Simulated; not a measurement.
# O_i (4-fold void) in SnO2 (P4_2/mnm): charge-transition levels and formation energies

Charge states of O_i (4-fold void) in SnO2 (P4_2/mnm), set against the band edges. Model: a cell of 72 host atoms with 1 O put in.

Calculated with an electronic-structure code; place-levels on r2SCAN runs: charge-transition levels and formation energies with image-charge correction and potential alignment at the atomic sites; PAW set soft_1.

**What experiment says.**

For SnO2, rutile (undoped SnO2, literature value), “Effect of Cu F Co-doping on the Properties of AgSnO2 Contact” (2019, pmc:6679235) quotes earlier work: band gap (band gap of intrinsic SnO2, quoted experimental value) 3.6 eV [Literature value cited in passing in the theory part; measurement method, temperature and …].

Most raw output is cut from this account.

**1. Starting point**

The cell holds 73 atoms: 24 Sn and 49 O. Cell: a = 9.516 Å, b = 9.516 Å, c = 9.602 Å, α = 90.0°, β = 90.0°, γ = 90.0°. It derives from SnO2 (space group P4_2/mnm). Nearest the centre at fractional (0.000, 0.250, 0.750): O73 at 0.00 Å, O17 at 1.90 Å, O15 at 1.90 Å, O54 at 1.90 Å, O52 at 1.90 Å, Sn32 at 2.51 Å, Sn14 at 2.51 Å, Sn49 at 2.51 Å.

Known beforehand: the electronic dielectric constant, (4.60, 4.60, 4.91), and the static one, (13.48, 13.48, 10.42), from a response run on this crystal (DFPT, PBEsol) at that run's own cell.

The cell's shortest repeat is 9.5 Å.

**2. What was run first**

Levels follow from differences of total energies between charge states, each relaxed by itself.

Each atom starts 0.05 Å or so off its site in a random direction: a symmetric start keeps its symmetry, and would miss off-centre moves and Jahn–Teller distortions. Forces are taken at one point at (¼, ¼, ¼). The cell holds 2 electrons more than the neutral one, with a uniform background that keeps it neutral on the whole.

The sampling was tested on the host first: at the k-points planned (1x1x1 shifted 0.25 0.25 0.25) its energy lies 0.000 eV an atom from the dense-mesh value, under the bound of 0.02 eV set for this test; that bounds the host's error, not the defect's.

One state's input; the others differ in charge, spin, start and seed, and in occupations where the table says so.

qm2.relax/input.yaml

```yaml
crystal:
  lattice:
    - [9.51550307, 0.0, 0.0]
    - [0.0, 9.51550307, 0.0]
    - [0.0, 0.0, 9.60204439]
  atoms:
    - { symbol: Sn, position: [0.25, 0.25, 0.16666667] }
    - { symbol: Sn, position: [0.0, 0.0, 0.0] }
[... 2 atom lines left out ...]
    - { symbol: O, position: [0.15297138, 0.15297138, 0.0] }
[... 1 atom line left out ...]
    - { symbol: Sn, position: [0.25, 0.25, 0.5] }
[... 1 atom line left out ...]
    - { symbol: O, position: [0.09702862, 0.40297138, 0.5] }
[... 3 atom lines left out ...]
    - { symbol: Sn, position: [0.25, 0.25, 0.83333333] }
    - { symbol: Sn, position: [0.0, 0.0, 0.66666667] }
    - { symbol: O, position: [0.09702862, 0.40297138, 0.83333333] }
[... 1 atom line left out ...]
    - { symbol: O, position: [0.15297138, 0.15297138, 0.66666667] }
    - { symbol: O, position: [0.34702862, 0.34702862, 0.66666667] }
[... 1 atom line left out ...]
    - { symbol: Sn, position: [0.0, 0.5, 0.0] }
[... 11 atom lines left out ...]
    - { symbol: Sn, position: [0.0, 0.5, 0.66666667] }
[... 9 atom lines left out ...]
    - { symbol: O, position: [0.84702862, 0.34702862, 0.0] }
    - { symbol: Sn, position: [0.75, 0.25, 0.5] }
[... 2 atom lines left out ...]
    - { symbol: O, position: [0.90297138, 0.09702862, 0.5] }
[... 2 atom lines left out ...]
    - { symbol: Sn, position: [0.75, 0.25, 0.83333333] }
[... 2 atom lines left out ...]
    - { symbol: O, position: [0.90297138, 0.09702862, 0.83333333] }
    - { symbol: O, position: [0.65297138, 0.15297138, 0.66666667] }
    - { symbol: O, position: [0.84702862, 0.34702862, 0.66666667] }
[... 15 atom lines left out ...]
    - { symbol: O, position: [0.90297138, 0.59702862, 0.83333333] }
[... 2 atom lines left out ...]
    - { symbol: O, position: [0.0, 0.25, 0.75] }
  host:
    repeats: [2, 2, 3]
    atoms:
      - { symbol: Sn, position: [0.5, 0.5, 0.5] }
      - { symbol: Sn, position: [0.0, 0.0, 0.0] }
      - { symbol: O, position: [0.19405723, 0.80594277, 0.5] }
      - { symbol: O, position: [0.80594277, 0.19405723, 0.5] }
      - { symbol: O, position: [0.30594277, 0.30594277, 0.0] }
      - { symbol: O, position: [0.69405723, 0.69405723, 0.0] }
total_charge: -2
basis:
  ecutwfc: 500
  xc_grid: 2
hamiltonian:
  xc: r2scan
  pseudopotentials: { kind: paw, paw: { folder: soft_1 } }
kpoints:
  mp_grid: { grid: [1, 1, 1], shift: [0.25, 0.25, 0.25] }
scf:
  occupations: { method: fixed }
  max_iter: 80
output:
  forces: true
  charged_corrections:
    epsilon: [4.6, 4.6, 4.91]
    static_epsilon: [13.48, 13.48, 10.42]
    defect_position: [0.0, 0.25, 0.75]
relax:
  f_tol: 0.02
  max_steps: 80
  random_displacement: { amplitude: 0.05, seed: 4453 }
checkpoint:
  write: "../qm2.relax.run"
  compress: false
  write_wavefunctions: true
  write_every: 100000
```

Command:

```console
> dft run input.yaml --threads 4 --pin off --max-ram 15073MiB --backend cpu --events-out ev --progress --plain --runs-dir out
```

Defect states can disperse in a cell of this size, so the energy is taken again at a 2×2×2 shifted mesh, on the relaxed structure.

The run of this state that the levels use, under r2SCAN:

qm2.point/input.yaml

```yaml
crystal:
  checkpoint: "../qm2.relax.run"
  host: checkpoint
total_charge: -2
basis:
  ecutwfc: 500
  xc_grid: 2
hamiltonian:
  xc: r2scan
  pseudopotentials: { kind: paw, paw: { folder: soft_1 } }
kpoints:
  mp_grid: { grid: [2, 2, 2], shift: [0.5, 0.5, 0.5] }
scf:
  occupations: { method: fermi_dirac, width: 0.01 }
  max_iter: 80
output:
  forces: true
  eigenvalues: true
  charged_corrections:
    epsilon: [4.6, 4.6, 4.91]
    static_epsilon: [13.48, 13.48, 10.42]
    defect_position: [0.0, 0.25, 0.75]
  eigenstates: { localisation: true }
  populations: true
checkpoint:
  read: "../qm2.relax.run"
  write: "../qm2.point.run"
  compress: false
  write_wavefunctions: false
  write_every: 100000
```

Relaxations under r2SCAN at one point at (¼, ¼, ¼); times on 4 threads of Arm Neoverse V2, shared host:

```
charge  moment (μB)  occupations    outcome  steps  largest displacement against the far atoms (Å)     time
    −2            0        fixed  converged     13                                            0.75  6.6 min
    −2            2        fixed  converged     11                                            1.02   11 min
    −1            1        fixed  converged     10                                            1.01   10 min
     0            0        fixed  converged     17                                            1.17    8 min
     0            2        fixed  converged     10                                            0.46   11 min
    +1            1        fixed  converged     15                                            1.09   18 min
```

Single points under r2SCAN at a 2×2×2 shifted mesh; times on 4 threads of Arm Neoverse V2, shared host:

```
charge  moment (μB)  occupations    outcome     time
    −2            0  fermi-dirac  converged  2.5 min
    −2            2  fermi-dirac  converged  5.9 min
    −1            1  fermi-dirac  converged  5.6 min
     0            0  fermi-dirac  converged  2.7 min
     0            2  fermi-dirac  converged  5.6 min
    +1            1  fermi-dirac  converged  5.7 min
```

Distances (Å) from O73 to the nearest atoms after relaxation with r2SCAN:

```
charge  moment (μB)       1.       2.       3.      4.       5.       6.
    −2            0  Sn 2.09  Sn 2.21  Sn 2.25  O 2.38   O 2.39   O 2.47
    −2            2  Sn 2.02   O 2.04  Sn 2.13  O 2.42   O 2.54   O 2.65
    −1            1  Sn 2.01   O 2.04  Sn 2.12  O 2.41   O 2.54   O 2.65
     0            0   O 1.49  Sn 2.04  Sn 2.19  O 2.48   O 2.57  Sn 2.69
     0            2   O 2.08  Sn 2.13   O 2.15  O 2.18  Sn 2.45   O 2.52
    +1            1   O 1.39  Sn 2.09   O 2.43  O 2.46   O 2.51   O 2.63
```

**3. Placing the levels, r2SCAN**

A charged cell interacts with its images and the background, and its potential has another zero than the host's. place-levels removes the first by a point-charge model, screened by the static dielectric constant since the ions have relaxed around the charge, and the second by comparing potentials at atoms far from the defect.

The host is a run of the defect-free crystal in the same cutoffs, grids and k-points, so that basis and sampling errors cancel in part in the differences. The host is run in a cell of 6 atoms on a matching mesh. Its band edges are searched through the zone by a band path, so the gap is smaller than, or equal to, that on the mesh. Chemical potentials are energies per atom of O (O2 molecule), run with the same functional and cutoff.

levels.point.yaml

```yaml
host:
  run: host.point.run
states: [qm2.point.run, qm2_M2.point.run, qm1_M1.point.run, q0.point.run, q0_M2.point.run, qp1_M1.point.run]
geometry_from:
  qm2.point.run: qm2.relax.run
  qm2_M2.point.run: qm2_M2.relax.run
  qm1_M1.point.run: qm1_M1.relax.run
  q0.point.run: q0.relax.run
  q0_M2.point.run: q0_M2.relax.run
  qp1_M1.point.run: qp1_M1.relax.run
  host.point.run: host.relax.run
chemical_potentials:
  O:
    energy: -565.989614
    dataset: <sha256 of the dataset>
epsilon: [4.6, 4.6, 4.91]
static_epsilon: [13.48, 13.48, 10.42]
vertical:
  - { from: qm2.point.run, to: qm2.point_neutral.run }
  - { from: qm2_M2.point.run, to: qm2_M2.point_neutral.run }
  - { from: qm1_M1.point.run, to: qm1_M1.point_neutral.run }
  - { from: qp1_M1.point.run, to: qp1_M1.point_neutral.run }
```

Command:

```console
> dft place-levels levels.point.yaml -- --threads 4 --pin off --max-ram 15073MiB
```

Run time: 0.59 s. Hardware: 4 threads of Arm Neoverse V2, shared host.

Levels between the charges placed, in eV above the valence top:

```
        gap (eV)  (+1/0)  (0/−1)  (−1/−2)
r2SCAN      1.80   -0.08    2.39     2.30
```

Corrections by state:

```
charge  moment (μB)  image terms and alignment (eV)  band filling (eV)                                  ε used  over the lowest of its charge, as the program ranks them, band filling apart (eV)
    +1          1.0                           0.269                  -  principal values (10.42, 13.48, 13.48)                                                                              0.000
     0          0.0                           0.000                  -                                       -                                                                              0.000
    −1          1.0                           0.033                  -  principal values (10.42, 13.48, 13.48)                                                                              0.000
    −2          0.0                           0.339                  -  principal values (10.42, 13.48, 13.48)                                                                              0.000
     0          2.0                           0.000                  -                                       -                                                                              1.507
    −2          2.0                           0.227                  -  principal values (10.42, 13.48, 13.48)                                                                              0.854
```

The charged structures listed were also run neutral, and place-levels reads from each pair, by the potential or the spins, how wide the charge is by which they differ; that can be the carrier of either run.

```
charge  rms radius (Å)  spread where it is widest against the cell (Å)  wide from (Å)  reading
    +1             1.1                                            0.93           1.65   narrow
    −1             2.0                                            1.27           1.65   narrow
    −2             4.0                                            2.49           1.65     wide
```

The neutral runs of these pairs need not share the spin of the lowest neutral state, and very wide values only mean spread over the cell.

From the program's caveats on the states, each cut to its opening words:

- charge +1 (1 μB): its displacements don't fall off away from the defect: farther atoms stand 0.032 Å off the host's places
- charge +1 (1 μB), −1 (1 μB), 0 (2 μB), −2 (2 μB): flagged: stability check not made
- charge 0: its displacements don't fall off away from the defect: farther atoms stand 0.026 Å off the host's places
- charge −1 (1 μB): its displacements don't fall off away from the defect: farther atoms stand 0.034 Å off the host's places
- charge −2: it parts from the run at its places by a charge that spreads by about 2.5 Å along one vector (1.6 Å or more is wide), by its potential at epsilon [4.6, 4.6, [...]
- charge −2: its alignment with the host at atomic sites is doubtful: the mean over the far sites moves by -0.0574 eV from their farther parts to their nearer, more than [...]
- charge −2: its displacements don't fall off away from the defect: farther atoms stand 0.064 Å off the host's places
- charge 0 (2 μB): its displacements don't fall off away from the defect: farther atoms stand 0.016 Å off the host's places
- charge −2 (2 μB): it parts from the run at its places by a charge that spreads by about 2 Å along one vector (1.6 Å or more is wide), by the spins about the atoms, where the [...]
- charge −2 (2 μB): its alignment with the host at atomic sites is doubtful: the mean over the far sites moves by -0.0590 eV from their farther parts to their nearer, more than [...]
- charge −2 (2 μB): its displacements don't fall off away from the defect: farther atoms stand 0.033 Å off the host's places
- charge −2 (2 μB): its moments are held at its close (magnetization.spin_locking), by a field of 0.014 eV a Bohr magneton, and its energy and levels are of the state that this [...]

Formation energies (eV), elemental references (Δμ(O) = 0.00 eV):

```
charge  Fermi level at the valence top  at the conduction bottom
    +1                            2.68                      4.47
     0                            2.60                      2.60
    −1                            4.99                      3.19
    −2                            7.29                      3.70
```

**4. Effect of the sampling**

The relaxations' own energies give the levels at their sampling, for comparison.

levels.relax_mesh.yaml

```yaml
host:
  run: host.relax.run
states: [qm2.relax.run, qm2_M2.relax.run, qm1_M1.relax.run, q0.relax.run, q0_M2.relax.run, qp1_M1.relax.run]
chemical_potentials:
  O:
    energy: -565.989614
    dataset: <sha256 of the dataset>
```

Command:

```console
> dft place-levels levels.relax_mesh.yaml -- --threads 4 --pin off --max-ram 15073MiB
```

Elapsed: 0.18 s, on 4 threads.

Levels between neighbouring charges, in eV above the valence top:

```
                        gap (eV)  (+1/0)  (0/−1)  (−1/−2)
one point at (¼, ¼, ¼)      1.80   -0.09    2.39     2.31
  a 2×2×2 shifted mesh      1.80   -0.08    2.39     2.30
```

Going from one point at (¼, ¼, ¼) to a 2×2×2 shifted mesh moves the levels that carry no band-filling term by up to 0.01 eV and formation energies against the elements by up to 0.00 eV.

**5. What came out**

```yaml
gap_of_the_host: 1.80 eV (r2SCAN)
level_plus_1_over_0: 0.08 eV below the valence top
level_0_minus_1: 2.39 eV above the valence top, past the conduction bottom, not a change between lowest states
level_minus_1_minus_2: 2.30 eV above the valence top, past the conduction bottom, not a change between lowest states
lowest_of_the_charges_placed_just_above_the_valence_top_0p02_ev: 0
lowest_of_the_charges_placed_just_below_the_conduction_bottom_0p02_ev: 0
lowest_formation_energy_at_mid_gap_of_the_charges_run_elemental_references: 2.60 eV
```

Of the charges placed (−2, −1, 0 and +1), 0 is the lowest from 0.02 eV above the valence top to 0.02 eV below the conduction bottom, a gap of 1.80 eV. (+1/0) lies 0.08 eV from a band edge, less than the doubt on such levels. States placed: +1 at 1 μB; 0 at 0 μB and 2 μB; −1 at 1 μB; −2 at 0 μB and 2 μB. Other spin states or structures, where not listed, weren't placed. At charge −2, −1, 0 and +1 the atom put in ends up to 1.1 Å from its starting place, so the name tells the start alone and the levels can join different sites. Going from one point at (¼, ¼, ¼) to a 2×2×2 shifted mesh moves the levels that carry no band-filling term by up to 0.01 eV and formation energies against the elements by up to 0.00 eV. The program doubts the alignment of potentials for at least one state, a sign that the cell is small. Keep in mind: r2SCAN makes the gap too small and tends to spread out bound carriers; where a gas molecule sets a chemical potential or the host's formation energy, its binding is uncorrected; spin–orbit coupling, which can matter with heavy atoms, is left out.

Comparison with the measured values:

| quantity | measured | r2SCAN |
| --- | --- | --- |
| band gap (least gap of the host) (eV) | 3.6 | 1.80 (-1.80 eV) |

Measured values from pmc:6679235 (2019).

**Verdict.** The band gap is off by -1.80 eV. Local and semilocal functionals usually give gaps below the measured ones. Spin-orbit coupling, left out here, can change the gap with such heavy elements. Zero-point and thermal motion shift the measured gap.

[Logs are printed without paths, hosts, clocks, repeated set-up lines and the standing remarks that a program may print on its own settings, such as how far it seeks lower states.]

[Hosts, paths, dates, database ids (printed as entryN), source tags and the programs' standing remarks are cut or masked in the printed files.]

[Where a table of states has a column of steps, it counts the stored structures, which are thinned; the runs took as many ionic steps or more.]

[A defect's name tells the site on which it was built; relaxed atoms can leave that site.]

[For some hosts the program warned that the k-mesh of the response run may be too coarse for force constants and the static dielectric constant; such warnings are not shown here.]
